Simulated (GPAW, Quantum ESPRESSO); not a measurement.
Consider LiAg (Pm-3m).

```xyz
2
Lattice="3.1680 0.0000 0.0000 0.0000 3.1680 0.0000 0.0000 0.0000 3.1680" Properties=species:S:1:pos:R:3 pbc="T T T"
Ag    1.5840    1.5840    1.5840
Li    0.0000    0.0000    0.0000
```

Absorber: atom 1, with 8 Li at 2.74 Å and 6 Ag at 3.17 Å (cube and octahedron, as in bcc, site symmetry m-3m). Method: GPAW, LDA, excited-electron core hole (neutral cell), 8-atom cell with 5.5 Å between holes, 7×7×7 k points, dipole transitions, Gaussian full width 2.4 eV up to 4 eV, rising linearly to 3.5 eV at 25 eV.

Where do the maxima of the Ag L₃ edge fall?

Main maxima up to 30 eV above the zero (height): 6.8 eV (1.66), 14.0 eV (1.07) and 21.0 eV (1.47). At an L edge the dipole rule selects empty d and s states; the absorber's d shell is nominally full, so the onset shows only d character mixed into the empty bands. 

The Ag L₃ spectrum (energy from the lowest empty level; intensity scaled to a mean of 1 over the first 20 eV):

```
E (eV)  intensity
 -2.00       0.02
 -1.25       0.07
 -0.50       0.18
  0.25       0.33
  1.00       0.45
  1.75       0.50
  2.50       0.53
  3.25       0.59
  4.00       0.73
  4.75       0.96
  5.50       1.30
  6.25       1.60
  7.00       1.64
  7.75       1.42
  8.50       1.18
  9.25       1.05
 10.00       1.02
 10.75       0.99
 11.50       0.97
 12.25       0.98
 13.00       1.02
 13.75       1.06
 14.50       1.05
 15.25       0.98
 16.00       0.90
 16.75       0.88
 17.50       0.96
 18.25       1.12
 19.00       1.29
 19.75       1.41
 20.50       1.46
 21.25       1.47
 22.00       1.46
 22.75       1.45
 23.50       1.43
 24.25       1.42
 25.00       1.41
 25.75       1.39
 26.50       1.36
 27.25       1.35
 28.00       1.36
 28.75       1.39
 29.50       1.42
 30.25       1.44
 31.00       1.43
 31.75       1.38
```

Only the L₃ part is meant: spin–orbit coupling of the core level isn't computed and the L₂ copy isn't added. The script folds with a Gaussian, whereas the core hole's own line is a Lorentzian, so the onset is too steep and the first peak too high. The holes are only 5.5 Å apart, so the shape is probably not converged with cell size; no larger cell was run here. Lifetime broadening is put in by hand, and intensities beyond about 20 eV depend on it and on the partial waves. The structure is a published determination, not relaxed.

Measured cost of the runs behind these results (GPAW, LDA, LiAg, cutoff 500 eV), all on 4 MPI ranks of Arm Neoverse V2, shared host:

| run | atoms | k-mesh | spectrum's k-mesh | empty bands | core hole | wall time |
| --- | --- | --- | --- | --- | --- | --- |
| SCF | 2 | 8×8×8 | – | – | – | 5 s |
| core-level spectrum | 8 | 6×6×6 | 7×7×7 | 79 | XCH | 78 s |

[Banner, clock and machine lines of the logs are left out without a mark of their own.]

[Logs are printed without paths, hosts, clocks, repeated set-up lines and the standing remarks that a program may print on its own settings, such as how far it seeks lower states.]

[Hosts, paths, dates, database ids (printed as entryN), source tags and the programs' standing remarks are cut or masked in the printed files.]

[Lists of maxima count a maximum above −3 eV only where it reaches 4 % of the highest in the window and stands out from its surroundings by 2 % of it (1.5 % where it reaches 55 %); shoulders and weaker maxima are passed over, and of the rest the first, up to two pre-edge ones and the few strongest are named.]

[This study's Quantum ESPRESSO runs used version 7.5.]
